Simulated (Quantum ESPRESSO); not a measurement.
# MgTe (P6_3mc): phonons against volume, part 4 of 9

Which modes of MgTe drive its thermal expansion?

Quantum ESPRESSO 7.5; DFT PBE, scalar-relativistic, plane waves, SSSP efficiency pseudopotentials.

So far. Step 3 (Finding the static equilibrium): After the last step pw.x solved the final cell once more on a basis chosen for it, which moves the energy without moving the atoms. Step 4 (Ground state at this cell): On a basis chosen for the relaxed cell the pressure is 3.3e-4 GPa, small enough for phonons.

### Step 5. Zone-centre response

In a polar crystal the Born charges and ε∞ give the long-range dipole term that a finite supercell misses. They are those of this k-mesh and were not tested on a denser one; where the gap is small they converge slowly, and the LO modes with them.

The input, ph.in:

```
phonons
&INPUTPH
  prefix = 'x'
  outdir = './tmp'
  fildyn = 'x.dyn'
  tr2_ph = 1.0d-18
  epsil  = .true.
/
0.000000000 0.000000000 0.000000000
```

The input, scf.in:

```
&CONTROL
  calculation = 'scf'
  prefix      = 'x'
  outdir      = './tmp'
  pseudo_dir  = './pseudo'
  tprnfor     = .true.
  tstress     = .true.
/
&SYSTEM
  ibrav       = 0
  nat         = 4
  ntyp        = 2
  ecutwfc     = 60.0
  ecutrho     = 480.0
  occupations = 'fixed'
  nbnd        = 10
/
&ELECTRONS
  conv_thr         = 1.0d-12
  mixing_beta      = 0.7
  electron_maxstep = 100
/
ATOMIC_SPECIES
 Mg     24.3050  Mg.upf
 Te    127.6000  Te.upf
CELL_PARAMETERS angstrom
     4.605450170    0.000000000    0.000000000
    -2.302725085    3.988436843    0.000000000
     0.000000000    0.000000000    7.494441828
ATOMIC_POSITIONS crystal
 Mg     0.333333333   0.666666667   0.004281338
 Mg     0.666666667   0.333333333   0.504281338
 Te     0.333333333   0.666666667   0.380718662
 Te     0.666666667   0.333333333   0.880718662
K_POINTS automatic
 6 6 4 0 0 0
```

Started as:

```bash
OMP_NUM_THREADS=1 mpirun -n 8 ph.x -nk 8 -in ph.in > ph.out
```

The program printed:

```text
[banner, memory and clock lines left out]
Program PHONON v.7.5

     ./tmp/x.save/

     file Mg.upf: wavefunction(s)  3S renormalized

     IMPORTANT: XC functional enforced from input :
     Exchange-correlation= PBE
                           (   1   4   3   4   0   0   0)
     Any further DFT definition will be discarded
     Please, verify this is what you really want

     G-vector sticks info

     Reading collected, re-writing distributed wavefunctions in ./tmp/

     Number and degeneracy of irreps per q-point
       N         xq(1)         xq(2)         xq(3)   N irreps
       1   0.000000000   0.000000000   0.000000000       8
        1   1   1   1   2   2   2   2

     Calculation of q =    0.0000000   0.0000000   0.0000000

     phonons

     bravais-lattice index     =            0
     lattice parameter (alat)  =       8.7030  a.u.
     unit-cell volume          =     928.9893 (a.u.)^3
     number of atoms/cell      =            4
     number of atomic types    =            2
     kinetic-energy cut-off    =      60.0000  Ry
     charge density cut-off    =     480.0000  Ry
     convergence threshold     =      1.0E-18
     beta                      =       0.7000
     number of iterations used =            4
     Exchange-correlation= PBE
                           (   1   4   3   4   0   0   0)

     celldm(1)=    8.70304  celldm(2)=    0.00000  celldm(3)=    0.00000
     celldm(4)=    0.00000  celldm(5)=    0.00000  celldm(6)=    0.00000

     crystal axes: (cart. coord. in units of alat)
               a(1) = (  1.0000  0.0000  0.0000 )
               a(2) = ( -0.5000  0.8660  0.0000 )
               a(3) = (  0.0000  0.0000  1.6273 )

     reciprocal axes: (cart. coord. in units 2 pi/alat)
               b(1) = (  1.0000  0.5774 -0.0000 )
               b(2) = (  0.0000  1.1547  0.0000 )
               b(3) = (  0.0000 -0.0000  0.6145 )

     Atoms inside the unit cell:

     Cartesian axes

     site n.  atom      mass           positions (alat units)
        1  Mg     24.3050   tau(    1) = (   -0.00000    0.57735    0.00697  )
        2  Mg     24.3050   tau(    2) = (    0.50000    0.28868    0.82062  )
        3  Te    127.6000   tau(    3) = (   -0.00000    0.57735    0.61954  )
        4  Te    127.6000   tau(    4) = (    0.50000    0.28868    1.43319  )

     Computing dynamical matrix for
                    q = (   0.0000000   0.0000000   0.0000000 )

     13 Sym.Ops. (with q -> -q+G )

     G cutoff =  920.9232  ( 164973 G-vectors)     FFT grid: ( 64, 64,100)
     G cutoff =  460.4616  (  58233 G-vectors)  smooth grid: ( 45, 45, 72)
     number of k points=    21
                       cart. coord. in units 2pi/alat
        k(    1) = (   0.0000000   0.0000000   0.0000000), wk =   0.0138889
        k(    2) = (   0.0000000   0.0000000   0.1536289), wk =   0.0277778
        k(    3) = (   0.0000000   0.0000000  -0.3072577), wk =   0.0138889
        k(    4) = (   0.0000000   0.1924501   0.0000000), wk =   0.0833333
        k(    5) = (   0.0000000   0.1924501   0.1536289), wk =   0.1666667
        k(    6) = (   0.0000000   0.1924501  -0.3072577), wk =   0.0833333
        k(    7) = (   0.0000000   0.3849002   0.0000000), wk =   0.0833333
        k(    8) = (   0.0000000   0.3849002   0.1536289), wk =   0.1666667
        k(    9) = (   0.0000000   0.3849002  -0.3072577), wk =   0.0833333
        k(   10) = (   0.0000000  -0.5773503   0.0000000), wk =   0.0416667
        k(   11) = (   0.0000000  -0.5773503   0.1536289), wk =   0.0833333
        k(   12) = (   0.0000000  -0.5773503  -0.3072577), wk =   0.0416667
        k(   13) = (   0.1666667   0.2886751   0.0000000), wk =   0.0833333
        k(   14) = (   0.1666667   0.2886751   0.1536289), wk =   0.1666667
        k(   15) = (   0.1666667   0.2886751  -0.3072577), wk =   0.0833333
        k(   16) = (   0.1666667   0.4811252   0.0000000), wk =   0.1666667
        k(   17) = (   0.1666667   0.4811252   0.1536289), wk =   0.3333333
        k(   18) = (   0.1666667   0.4811252  -0.3072577), wk =   0.1666667
        k(   19) = (   0.3333333   0.5773503   0.0000000), wk =   0.0277778
        k(   20) = (   0.3333333   0.5773503   0.1536289), wk =   0.0555556
        k(   21) = (   0.3333333   0.5773503  -0.3072577), wk =   0.0277778

     PseudoPot. # 1 for Mg read from file:
     ./pseudo/Mg.upf
     Pseudo is Projector augmented-wave + core cor, Zval =  2.0
     Shape of augmentation charge: PSQ
     Using radial grid of 1129 points,  4 beta functions with:
                l(1) =   0
                l(2) =   0
                l(3) =   1
                l(4) =   1
     Q(r) pseudized with 0 coefficients

     PseudoPot. # 2 for Te read from file:
     ./pseudo/Te.upf
     Pseudo is Ultrasoft + core correction, Zval =  6.0
     Using radial grid of  891 points,  5 beta functions with:
                l(1) =   0
                l(2) =   0
                l(3) =   1
                l(4) =   1
                l(5) =   2
     Q(r) pseudized with  6 coefficients,  rinner =    1.800   1.800   1.800
                                                       1.800   1.800

     Mode symmetry, C_6v (6mm)  point group:

     Electric field:
     Dielectric constant
     Born effective charges as d Force / d E

     Atomic displacements:
     There are    8 irreducible representations

     Representation     1      1 modes -  To be done

     Representation     2      1 modes -  To be done

     Representation     3      1 modes -  To be done

     Representation     4      1 modes -  To be done

     Representation     5      2 modes -  To be done

     Representation     6      2 modes -  To be done

     Representation     7      2 modes -  To be done

     Representation     8      2 modes -  To be done

     Alpha used in Ewald sum =   2.8000

     Electric Fields Calculation

      thresh= 1.000E-02 alpha_mix =  0.700 |ddv_scf|^2 =  9.077E-08

      thresh= 3.013E-05 alpha_mix =  0.700 |ddv_scf|^2 =  7.984E-09

      thresh= 8.935E-06 alpha_mix =  0.700 |ddv_scf|^2 =  3.710E-10

      thresh= 1.926E-06 alpha_mix =  0.700 |ddv_scf|^2 =  1.465E-12

      thresh= 1.210E-07 alpha_mix =  0.700 |ddv_scf|^2 =  1.257E-13

      thresh= 3.545E-08 alpha_mix =  0.700 |ddv_scf|^2 =  1.995E-15

      thresh= 4.467E-09 alpha_mix =  0.700 |ddv_scf|^2 =  1.917E-16

      thresh= 1.385E-09 alpha_mix =  0.700 |ddv_scf|^2 =  1.188E-17

      thresh= 3.446E-10 alpha_mix =  0.700 |ddv_scf|^2 =  1.743E-19

     End of electric fields calculation

          Dielectric constant in cartesian axis

          (       5.555725334       0.000000000      -0.000000000 )
          (      -0.000000000       5.555725335       0.000000000 )
[...]
Ey  (        0.00000       -1.93348       -0.00000 )
      Ez  (        0.00000        0.00000       -1.98968 )
           atom    4  Te    Mean Z*:       -1.95221
      Ex  (       -1.93348       -0.00000        0.00000 )
      Ey  (       -0.00000       -1.93348        0.00000 )
      Ez  (        0.00000        0.00000       -1.98968 )

          Effective charges Sum: Mean:       -0.03574
             -0.05988       -0.00000        0.00000
              0.00000       -0.05988        0.00000
              0.00000       -0.00000        0.01253

          Effective charges (d Force / dE) in cartesian axis with asr applied:
           atom    1  Mg    Mean Z*:        1.94328
      E*x (        1.91851       -0.00000       -0.00000 )
      E*y (        0.00000        1.91851        0.00000 )
      E*z (       -0.00000       -0.00000        1.99282 )
           atom    2  Mg    Mean Z*:        1.94328
      E*x (        1.91851       -0.00000       -0.00000 )
      E*y (       -0.00000        1.91851        0.00000 )
      E*z (       -0.00000       -0.00000        1.99282 )
           atom    3  Te    Mean Z*:       -1.94328
      E*x (       -1.91851        0.00000        0.00000 )
      E*y (        0.00000       -1.91851       -0.00000 )
      E*z (        0.00000        0.00000       -1.99282 )
           atom    4  Te    Mean Z*:       -1.94328
      E*x (       -1.91851       -0.00000       -0.00000 )
      E*y (       -0.00000       -1.91851        0.00000 )
      E*z (       -0.00000        0.00000       -1.99282 )

     Representation #   1 mode #   1

     Self-consistent Calculation

      thresh= 1.000E-02 alpha_mix =  0.700 |ddv_scf|^2 =  2.360E-08

      thresh= 1.536E-05 alpha_mix =  0.700 |ddv_scf|^2 =  1.497E-09

      thresh= 3.870E-06 alpha_mix =  0.700 |ddv_scf|^2 =  7.687E-11

      thresh= 8.767E-07 alpha_mix =  0.700 |ddv_scf|^2 =  6.799E-13

      thresh= 8.245E-08 alpha_mix =  0.700 |ddv_scf|^2 =  3.941E-14

      thresh= 1.985E-08 alpha_mix =  0.700 |ddv_scf|^2 =  1.719E-15

      thresh= 4.146E-09 alpha_mix =  0.700 |ddv_scf|^2 =  7.421E-17

[...]
End of self-consistent calculation

     Convergence has been achieved

     Representation #   2 mode #   2

     Self-consistent Calculation

[...]
End of self-consistent calculation

     Convergence has been achieved

     Representation #   3 mode #   3

     Self-consistent Calculation

[...]
End of self-consistent calculation

     Convergence has been achieved

     Representation #   4 mode #   4

     Self-consistent Calculation

[...]
End of self-consistent calculation

     Convergence has been achieved

     Representation #   5 modes #   5   6

     Self-consistent Calculation

[...]
End of self-consistent calculation

     Convergence has been achieved

     Representation #   6 modes #   7   8

     Self-consistent Calculation

[...]
End of self-consistent calculation

     Convergence has been achieved

     Representation #   7 modes #   9  10

     Self-consistent Calculation

[...]
End of self-consistent calculation

     Convergence has been achieved

     Representation #   8 modes #  11  12

     Self-consistent Calculation

      thresh= 1.000E-02 alpha_mix =  0.700 |ddv_scf|^2 =  9.162E-09

      thresh= 9.572E-06 alpha_mix =  0.700 |ddv_scf|^2 =  7.611E-10

      thresh= 2.759E-06 alpha_mix =  0.700 |ddv_scf|^2 =  2.295E-11

      thresh= 4.791E-07 alpha_mix =  0.700 |ddv_scf|^2 =  2.209E-13

      thresh= 4.700E-08 alpha_mix =  0.700 |ddv_scf|^2 =  5.991E-15

      thresh= 7.740E-09 alpha_mix =  0.700 |ddv_scf|^2 =  9.149E-17

      thresh= 9.565E-10 alpha_mix =  0.700 |ddv_scf|^2 =  2.383E-18

      thresh= 1.544E-10 alpha_mix =  0.700 |ddv_scf|^2 =  4.103E-20

     End of self-consistent calculation

     Convergence has been achieved

     Number of q in the star =    1
     List of q in the star:
          1   0.000000000   0.000000000   0.000000000

          Dielectric constant in cartesian axis

          (       5.555725334       0.000000000      -0.000000000 )
          (      -0.000000000       5.555725335       0.000000000 )
          (       0.000000000      -0.000000000       5.553047783 )

          Effective charges (d Force / dE) in cartesian axis without acoustic sum rule applied (asr)

           atom    1  Mg    Mean Z*:        1.93434
      Ex  (        1.90354        0.00000        0.00000 )
      Ey  (        0.00000        1.90354        0.00000 )
      Ez  (        0.00000       -0.00000        1.99595 )
           atom    2  Mg    Mean Z*:        1.93434
      Ex  (        1.90354       -0.00000        0.00000 )
      Ey  (       -0.00000        1.90354       -0.00000 )
      Ez  (       -0.00000       -0.00000        1.99595 )
           atom    3  Te    Mean Z*:       -1.95221
      Ex  (       -1.93348        0.00000        0.00000 )
      Ey  (        0.00000       -1.93348       -0.00000 )
      Ez  (        0.00000        0.00000       -1.98968 )
           atom    4  Te    Mean Z*:       -1.95221
      Ex  (       -1.93348       -0.00000        0.00000 )
      Ey  (       -0.00000       -1.93348        0.00000 )
      Ez  (        0.00000        0.00000       -1.98968 )

          Effective charges Sum: Mean:       -0.03574
             -0.05988       -0.00000        0.00000
              0.00000       -0.05988        0.00000
              0.00000       -0.00000        0.01253

          Effective charges (d Force / dE) in cartesian axis with asr applied:
           atom    1  Mg    Mean Z*:        1.94328
      E*x (        1.91851       -0.00000       -0.00000 )
      E*y (        0.00000        1.91851        0.00000 )
      E*z (       -0.00000       -0.00000        1.99282 )
           atom    2  Mg    Mean Z*:        1.94328
      E*x (        1.91851       -0.00000       -0.00000 )
      E*y (       -0.00000        1.91851        0.00000 )
      E*z (       -0.00000       -0.00000        1.99282 )
           atom    3  Te    Mean Z*:       -1.94328
      E*x (       -1.91851        0.00000        0.00000 )
      E*y (        0.00000       -1.91851       -0.00000 )
      E*z (        0.00000        0.00000       -1.99282 )
           atom    4  Te    Mean Z*:       -1.94328
      E*x (       -1.91851       -0.00000       -0.00000 )
      E*y (       -0.00000       -1.91851        0.00000 )
      E*z (       -0.00000        0.00000       -1.99282 )

     Diagonalizing the dynamical matrix

     q = (    0.000000000   0.000000000   0.000000000 )

 **************************************************************************
     freq (    1) =      -0.029975 [THz] =      -0.999869 [cm-1]
     freq (    2) =      -0.026183 [THz] =      -0.873359 [cm-1]
     freq (    3) =      -0.026183 [THz] =      -0.873359 [cm-1]
     freq (    4) =       1.189857 [THz] =      39.689356 [cm-1]
     freq (    5) =       1.189857 [THz] =      39.689356 [cm-1]
     freq (    6) =       3.447310 [THz] =     114.989891 [cm-1]
     freq (    7) =       6.761995 [THz] =     225.555873 [cm-1]
     freq (    8) =       6.761995 [THz] =     225.555873 [cm-1]
     freq (    9) =       6.797110 [THz] =     226.727188 [cm-1]
     freq (   10) =       6.958134 [THz] =     232.098384 [cm-1]
     freq (   11) =       6.958134 [THz] =     232.098384 [cm-1]
     freq (   12) =       7.613889 [THz] =     253.971997 [cm-1]
 **************************************************************************

     Mode symmetry, C_6v (6mm)  point group:

     freq (   1-   1) =         -1.0  [cm-1]   --> A_1             I+R
     freq (   2-   3) =         -0.9  [cm-1]   --> E_1             I+R
     freq (   4-   5) =         39.7  [cm-1]   --> E_2             R
     freq (   6-   6) =        115.0  [cm-1]   --> B_1
     freq (   7-   8) =        225.6  [cm-1]   --> E_2             R
     freq (   9-   9) =        226.7  [cm-1]   --> A_1             I+R
     freq (  10-  11) =        232.1  [cm-1]   --> E_1             I+R
     freq (  12-  12) =        254.0  [cm-1]   --> B_1
```

Wall time 4.4 min (8 MPI ranks of Arm Neoverse V2, shared host); 35 min of CPU time.

ε∞:

```
5.56 0.00 0.00
0.00 5.56 0.00
0.00 0.00 5.55
```

Born charge (rows field, columns displacement), before the sum rule (e), principal values of the symmetric part by kind of site:

| atom | atoms with these values | low | middle | high | mean |
| --- | --- | --- | --- | --- | --- |
| Mg1 | 2 | 1.90 | 1.90 | 2.00 | 1.93 |
| Te3 | 2 | -1.99 | -1.93 | -1.93 | -1.95 |

In full for Te3:

```
-1.93  0.00  0.00
 0.00 -1.93  0.00
 0.00  0.00 -1.99
```

The Born charges sum to zero within 0.060 e; the rest is removed before use. Acoustic frequencies in this log differ from zero by the error of the sum rule, which ph.x does not impose.

(Part 4 of 9 ends here.)

[Logs are printed without paths, hosts, clocks, repeated set-up lines and the standing remarks that a program may print on its own settings, such as how far it seeks lower states.]

[Hosts, paths, dates, database ids (printed as entryN), source tags and the programs' standing remarks are cut or masked in the printed files.]

[A step with changed settings may run another functional than the one named; its input shows which.]

[Of the runs on displaced cells, only some may be shown.]
